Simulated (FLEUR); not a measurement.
# LaCrAsO: parallel and opposed starts, part 2 of 3

Wanted: the moments of LaCrAsO and the energy of each order that was tried.

FLEUR MaX-R8.1; PBE; all-electron FLAPW, Dirac cores, scalar-relativistic bands.

So far. Step 2 (Run 1 (ferro ++)): After 34 cycles the largest moment stands at 2.29 μB.

## (3) Start 2: antiferro +-

Reversing part of the moments tests the sign of the couplings between them.

Input file inp.xml:

```
<?xml version="1.0" encoding="UTF-8" standalone="no"?>
<fleurInput fleurInputVersion="0.39">
   <comment>
      LaCrAsO
   </comment>
   <calculationSetup>
      <cutoffs Kmax="3.82" Gmax="11.5" GmaxXC="11.5" numbands="0"/>
      <scfLoop itmax="90" minDistance="0.00002" maxIterBroyd="15" imix="Anderson" alpha="0.05" precondParam="0.0" spinf="2.0" sdNocoIR="T"/>
      <coreElectrons ctail="T" frcor="F" kcrel="0" coretail_lmax="0"/>
      <xcFunctional name="pbe" relativisticCorrections="F"/>
      <magnetism jspins="2"/>
      <soc l_soc="F" theta="0.0" phi="0.0" spav="F"/>
      <expertModes spex="0" secvar="F"/>
      <geometryOptimization l_f="F" forcealpha="1.0" forcemix="BFGS" epsdisp="0.00001" epsforce="0.00001"/>
      <ldaU l_linMix="F" mixParam="0.05" spinf="1.0"/>
   </calculationSetup>
   <cell>
      <bzIntegration valenceElectrons="92.0" mode="hist" fermiSmearingEnergy="0.00183747">
         <kPointListSelection listName="default-1"/>
         <xi:include xmlns:xi="http://www.w3.org/2001/XInclude" href="kpts.xml"> </xi:include>
      </bzIntegration>
      <xi:include xmlns:xi="http://www.w3.org/2001/XInclude" href="sym.xml"> </xi:include>
      <bulkLattice scale="1.0">
         <bravaisMatrix>
            <row-1>    7.6367612147335198     0.0000000000000000     0.0000000000000000</row-1>
            <row-2>    0.0000000000000000     7.6367612147335198     0.0000000000000000</row-2>
            <row-3>    0.0000000000000000     0.0000000000000000    16.9816458734929796</row-3>
         </bravaisMatrix>
      </bulkLattice>
   </cell>
   <atomSpecies>
      <species name="Lanthanum (La)" element="La" atomicNumber="57">
         <mtSphere radius="2.78" gridPoints="919" logIncrement="0.014"/>
         <atomicCutoffs lmax="10" lnonsphr="8"/>
         <electronConfig flipSpins="F">
            <coreConfig>(1s1/2) (2s1/2) (2p1/2) (2p3/2) (3s1/2) (3p1/2) (3p3/2) (4s1/2) (3d3/2) (3d5/2) (4p1/2) (4p3/2) (4d3/2) (4d5/2)</coreConfig>
            <valenceConfig>(5s1/2) (5p1/2) (5p3/2) (6s1/2) (5d3/2) (5d5/2)</valenceConfig>
            <stateOccupation state="(5d3/2)" spinUp="0.200000" spinDown="0.200000"/>
            <stateOccupation state="(5d5/2)" spinUp="0.300000" spinDown="0.300000"/>
         </electronConfig>
         <energyParameters s="6" p="6" d="5" f="4"/>
         <lo type="SCLO" l="0" n="5" eDeriv="0"/>
         <lo type="SCLO" l="1" n="5" eDeriv="0"/>
      </species>
      <species name="Chromium (2.501" element="Cr" atomicNumber="24">
         <mtSphere radius="2.3" gridPoints="761" logIncrement="0.016"/>
         <atomicCutoffs lmax="8" lnonsphr="6"/>
         <electronConfig flipSpins="F">
            <coreConfig>(1s1/2) (2s1/2) (2p1/2) (2p3/2)</coreConfig>
            <valenceConfig>(3s1/2) (3p1/2) (3p3/2) (4s1/2) (3d3/2) (3d5/2)</valenceConfig>
            <stateOccupation state="(4s1/2)" spinUp="0.5" spinDown="0.5"/>
            <stateOccupation state="(3d3/2)" spinUp="1.0" spinDown="1.0"/>
            <stateOccupation state="(3d5/2)" spinUp="2.7505" spinDown="0.2495"/>
         </electronConfig>
         <energyParameters s="4" p="4" d="3" f="4"/>
         <lo type="SCLO" l="0" n="3" eDeriv="0"/>
         <lo type="SCLO" l="1" n="3" eDeriv="0"/>
      </species>
      <species name="Chromium (-2.501" element="Cr" atomicNumber="24">
         <mtSphere radius="2.3" gridPoints="761" logIncrement="0.016"/>
         <atomicCutoffs lmax="8" lnonsphr="6"/>
         <electronConfig flipSpins="F">
            <coreConfig>(1s1/2) (2s1/2) (2p1/2) (2p3/2)</coreConfig>
            <valenceConfig>(3s1/2) (3p1/2) (3p3/2) (4s1/2) (3d3/2) (3d5/2)</valenceConfig>
            <stateOccupation state="(4s1/2)" spinUp="0.5" spinDown="0.5"/>
            <stateOccupation state="(3d3/2)" spinUp="1.0" spinDown="1.0"/>
            <stateOccupation state="(3d5/2)" spinUp="0.2495" spinDown="2.7505"/>
         </electronConfig>
         <energyParameters s="4" p="4" d="3" f="4"/>
         <lo type="SCLO" l="0" n="3" eDeriv="0"/>
         <lo type="SCLO" l="1" n="3" eDeriv="0"/>
      </species>
      <species name="Arsenic (As)" element="As" atomicNumber="33">
         <mtSphere radius="2.3" gridPoints="761" logIncrement="0.016"/>
         <atomicCutoffs lmax="8" lnonsphr="6"/>
         <electronConfig flipSpins="F">
            <coreConfig>(1s1/2) (2s1/2) (2p1/2) (2p3/2) (3s1/2) (3p1/2) (3p3/2)</coreConfig>
            <valenceConfig>(4s1/2) (3d3/2) (3d5/2) (4p1/2) (4p3/2)</valenceConfig>
            <stateOccupation state="(4p1/2)" spinUp="0.500000" spinDown="0.500000"/>
            <stateOccupation state="(4p3/2)" spinUp="1.000000" spinDown="1.000000"/>
         </electronConfig>
         <energyParameters s="4" p="4" d="3" f="4"/>
      </species>
      <species name="Oxygen (O)" element="O" atomicNumber="8">
         <mtSphere radius="1.57" gridPoints="519" logIncrement="0.02"/>
         <atomicCutoffs lmax="6" lnonsphr="4"/>
         <electronConfig flipSpins="F">
            <coreConfig>(1s1/2)</coreConfig>
            <valenceConfig>(2s1/2) (2p1/2) (2p3/2)</valenceConfig>
            <stateOccupation state="(2p1/2)" spinUp="0.666667" spinDown="0.666667"/>
            <stateOccupation state="(2p3/2)" spinUp="1.333333" spinDown="1.333333"/>
         </electronConfig>
         <energyParameters s="2" p="2" d="3" f="4"/>
      </species>
   </atomSpecies>
   <atomGroups>
      <atomGroup species="Lanthanum (La)">
         <relPos label="                   1">1.000/2.000 .0000000000 .1365000000</relPos>
         <relPos label="                   2">.0000000000 1.000/2.000 -.1365000000</relPos>
         <force calculate="T" relaxXYZ="TTT"/>
      </atomGroup>
      <atomGroup species="Chromium (2.501">
         <relPos label="                   3">.0000000000 .0000000000 1.000/2.000</relPos>
         <force calculate="T" relaxXYZ="TTT"/>
      </atomGroup>
      <atomGroup species="Chromium (-2.501">
         <relPos label="                   4">1.000/2.000 1.000/2.000 1.000/2.000</relPos>
         <force calculate="T" relaxXYZ="TTT"/>
      </atomGroup>
      <atomGroup species="Arsenic (As)">
         <relPos label="                   5">1.000/2.000 .0000000000 -.3375000000</relPos>
         <relPos label="                   6">.0000000000 1.000/2.000 .3375000000</relPos>
         <force calculate="T" relaxXYZ="TTT"/>
      </atomGroup>
      <atomGroup species="Oxygen (O)">
         <relPos label="                   7">.0000000000 .0000000000 .0000000000</relPos>
         <force calculate="T" relaxXYZ="TTT"/>
      </atomGroup>
      <atomGroup species="Oxygen (O)">
         <relPos label="                   8">1.000/2.000 1.000/2.000 .0000000000</relPos>
         <force calculate="T" relaxXYZ="TTT"/>
      </atomGroup>
   </atomGroups>
   <output dos="F" band="F" slice="F">
      <bandDOS minEnergy="-.5*Htr" maxEnergy="0.5*Htr" sigma="0.015" storeEVData="T"/>
      <plotting iplot="0" polar="F">
         <plot TwoD="T" vec1="  1.0  0.0  0.0" vec2="  0.0  1.0  0.0" vec3="  0.0  0.0  1.0" zero="  0.0  0.0  0.0" file="plot"/>
      </plotting>
      <moessbauerParams electricFieldGradient="F" isomerShift="F" coreHyperfine="F" valenceHyperfine="F"/>
   </output>
</fleurInput>
```

Input file crystal.txt:

```
LaCrAsO
&input film=F cartesian=F /
4.04120000000  0.00000000000  0.00000000000
0.00000000000  4.04120000000  0.00000000000
0.00000000000  0.00000000000  8.98630000000
1.8897261246
1.0 1.0 1.0

8
57 0.50000000000  0.00000000000  0.13650000000
57 0.00000000000  0.50000000000  0.86350000000
24 0.00000000000  0.00000000000  0.50000000000 : 2.501
24 0.50000000000  0.50000000000  0.50000000000 : -2.501
33 0.50000000000  0.00000000000  0.66250000000
33 0.00000000000  0.50000000000  0.33750000000
8 0.00000000000  0.00000000000  0.00000000000
8 0.50000000000  0.50000000000  0.00000000000

&kpt div1=8 div2=8 div3=4 gamma=T /
```

Started as:

```sh
$ OMP_NUM_THREADS=1 inpgen -f crystal.txt > inpgen.log  # inp.xml is then edited as shown
$ OMP_NUM_THREADS=1 mpirun -n 4 fleur_MPI > fleur.log
```

Output:

```text
[banner, memory and clock lines left out]
Welcome to FLEUR        (www.flapw.de)
      MaX-Release 8.1          (www.max-centre.eu)

 ========== k-point set info ==========
 Selected k-point list: default-1
 k-point list type: mesh
 0 x 0 x 0
 Number of k points: 48

 ------------Calculation Setup---------------------------
 Number of PE/node        :            4
 Number of OMP-threads    :            1
 k-points in parallel     :            4
 pe's per k-point         :            1
 No of k-point loops      :           12
 Eigenvalue solver        :       lapack
 Number of basis functions:         1012
 Approximate size of matrices (H+S) per k-point:         0.031 GB
 Iteration:     1   Distance:      27.90412308 me/bohr^3
 Iteration:     2   Distance:      15.52121710 me/bohr^3
 Iteration:     3   Distance:      10.80381238 me/bohr^3
 Iteration:     4   Distance:       5.94819032 me/bohr^3
 Iteration:     5   Distance:       5.14808248 me/bohr^3
 Iteration:     6   Distance:       4.73430891 me/bohr^3
 Iteration:     7   Distance:       2.17131171 me/bohr^3
 Iteration:     8   Distance:       1.90855394 me/bohr^3
 Iteration:     9   Distance:       0.94821224 me/bohr^3
 Iteration:    10   Distance:       0.91536116 me/bohr^3
[... 14 iterations left out ...]
 Iteration:    25   Distance:       0.00419479 me/bohr^3
 Iteration:    26   Distance:       0.00163962 me/bohr^3
 Iteration:    27   Distance:       0.00022713 me/bohr^3
 Iteration:    28   Distance:       0.00011166 me/bohr^3
 Iteration:    29   Distance:       0.00010819 me/bohr^3
 Iteration:    30   Distance:       0.00010784 me/bohr^3
 Iteration:    31   Distance:       0.00010250 me/bohr^3
 Iteration:    32   Distance:       0.00004612 me/bohr^3
 Iteration:    33   Distance:       0.00002615 me/bohr^3
 Iteration:    34   Distance:       0.00001784 me/bohr^3

 ********************************************************************
 Run finished successfully
 Stop message:
   all done
 ********************************************************************

--- out.xml (last complete iteration) ---
<iteration numberForCurrentRun="   34" overallNumber="   34">
         [... left out ...]
         <bandgap value="0.0125791132" units="eV"/>
         <sumValenceSingleParticleEnergies value="-42.2292846967" units="Htr"/>
         <FermiEnergy value="0.3487059701" units="Htr"/>
         <valenceDensity>
            <mtCharges spin="1">
               <mtCharge atomType="1" total="4.3428199" s="1.0221742" p="2.8418669" d="0.3303003" f="0.1297727"/>
               <mtCharge atomType="2" total="7.5503043" s="1.1372461" p="3.1288923" d="3.2751454" f="0.0074721"/>
               <mtCharge atomType="3" total="4.9704088" s="1.1058408" p="3.0993246" d="0.7546168" f="0.0086526"/>
               <mtCharge atomType="4" total="6.6754414" s="0.6748270" p="0.9895431" d="5.0025137" f="0.0068339"/>
               <mtCharge atomType="5" total="2.5405631" s="0.7838992" p="1.7523711" d="0.0036803" f="0.0005294"/>
               <mtCharge atomType="6" total="2.5463979" s="0.7841619" p="1.7578088" d="0.0038058" f="0.0005384"/>
            </mtCharges>
            <mtCharges spin="2">
               <mtCharge atomType="1" total="4.3428201" s="1.0221742" p="2.8418670" d="0.3303004" f="0.1297728"/>
               <mtCharge atomType="2" total="4.9704069" s="1.1058404" p="3.0993242" d="0.7546156" f="0.0086527"/>
               <mtCharge atomType="3" total="7.5503030" s="1.1372462" p="3.1288924" d="3.2751438" f="0.0074720"/>
               <mtCharge atomType="4" total="6.6754423" s="0.6748270" p="0.9895440" d="5.0025137" f="0.0068339"/>
               <mtCharge atomType="5" total="2.5463988" s="0.7841622" p="1.7578093" d="0.0038058" f="0.0005384"/>
               <mtCharge atomType="6" total="2.5405626" s="0.7838989" p="1.7523709" d="0.0036803" f="0.0005294"/>
            </mtCharges>
            <spinDependentCharge spin="1" total="46.0000007" interstitial="6.3558039" mtSpheres="39.6441968"/>
            <spinDependentCharge spin="2" total="45.9999993" interstitial="6.3558032" mtSpheres="39.6441961"/>
            <totalCharge value="92.0000000000"/>
         </valenceDensity>
         [... left out ...]
         <magneticMomentsInMTSpheres units="muBohr">
            <globalMagMoment atomType="1" vec="0.00000   0.00000   0.00000"/>
            <localMagMoment atomType="1" vec="0.00000   0.00000   0.00000"/>
            <globalMagMoment atomType="2" vec="0.00000   0.00000   2.57990"/>
            <localMagMoment atomType="2" vec="0.00000   0.00000   2.57990"/>
            <globalMagMoment atomType="3" vec="0.00000   0.00000  -2.57989"/>
            <localMagMoment atomType="3" vec="0.00000   0.00000  -2.57989"/>
            <globalMagMoment atomType="4" vec="0.00000   0.00000   0.00000"/>
            <localMagMoment atomType="4" vec="0.00000   0.00000   0.00000"/>
            <globalMagMoment atomType="5" vec="0.00000   0.00000  -0.00584"/>
            <localMagMoment atomType="5" vec="0.00000   0.00000  -0.00584"/>
            <globalMagMoment atomType="6" vec="0.00000   0.00000   0.00584"/>
            <localMagMoment atomType="6" vec="0.00000   0.00000   0.00584"/>
         </magneticMomentsInMTSpheres>
         [... left out ...]
         <totalEnergy value="   -23770.1350186618" units="Htr">
            <sumOfEigenvalues value="   -14371.5731653909">
               <coreElectrons value="-14329.3438806941"/>
               <valenceElectrons value="-42.2292846967"/>
            </sumOfEigenvalues>
            <densityCoulombPotentialIntegral value="-38560.0176883498"/>
            <densityEffectivePotentialIntegral value="-39460.4788967333"/>
            <chargeDenXCDenIntegral value="-691.0461094816"/>
            <FockExchangeEnergyValence value="0.0000000000"/>
            <FockExchangeEnergyCore value="0.0000000000"/>
         [... left out ...]
            <tkbTimesEntropy value="0.0012227056"/>
            <freeEnergy value="-23770.1362413673"/>
            <extrapolationTo0K value="-23770.1356300145"/>
         </totalEnergy>
         <densityConvergence units="me/bohr^3">
            <chargeDensity spin="1" distance="0.0000118767"/>
            <chargeDensity spin="2" distance="0.0000118233"/>
            <overallChargeDensity distance="0.0000178443"/>
            <spinDensity distance="0.0000155973"/>
         </densityConvergence>
      </iteration>
```

Wall time 16 min (4 MPI ranks of Arm Neoverse V1, shared host); peak memory 0.72 GiB; 65 min of CPU time.

Spin moment in the muffin-tin sphere by atom:

| atom | spin moment in the muffin-tin sphere (μB) |
| --- | --- |
| La1 | 0.00 |
| La2 | 0.00 |
| Cr3 | 2.58 |
| Cr4 | -2.58 |
| As5 | 0.00 |
| As6 | 0.00 |
| O7 | -0.01 |
| O8 | 0.01 |

Numbers from this step:

```
free energy                                                       : -646818.3584 eV
program's band gap on this mesh (in a metal only a level spacing) : 0.01258 eV
magnetization                                                     : 0 μB
final state                                                       : antiferromagnetic
```

It lies 137 meV a seeded atom under the first start, and its largest moment is 2.58 μB against 2.29 μB.

(Part 2 of 3 ends here.)

[Logs and program files are shortened in this print: banners, set-up blocks, solver, clock and traceback lines can be left out without a mark of their own.]

[Logs are printed without paths, hosts, clocks, repeated set-up lines and the standing remarks that a program may print on its own settings, such as how far it seeks lower states.]

[Hosts, paths, dates, database ids (printed as entryN), source tags and the programs' standing remarks are cut or masked in the printed files.]

[Where a cell is said to come from a database of computed structures, the database is the Materials Project.]
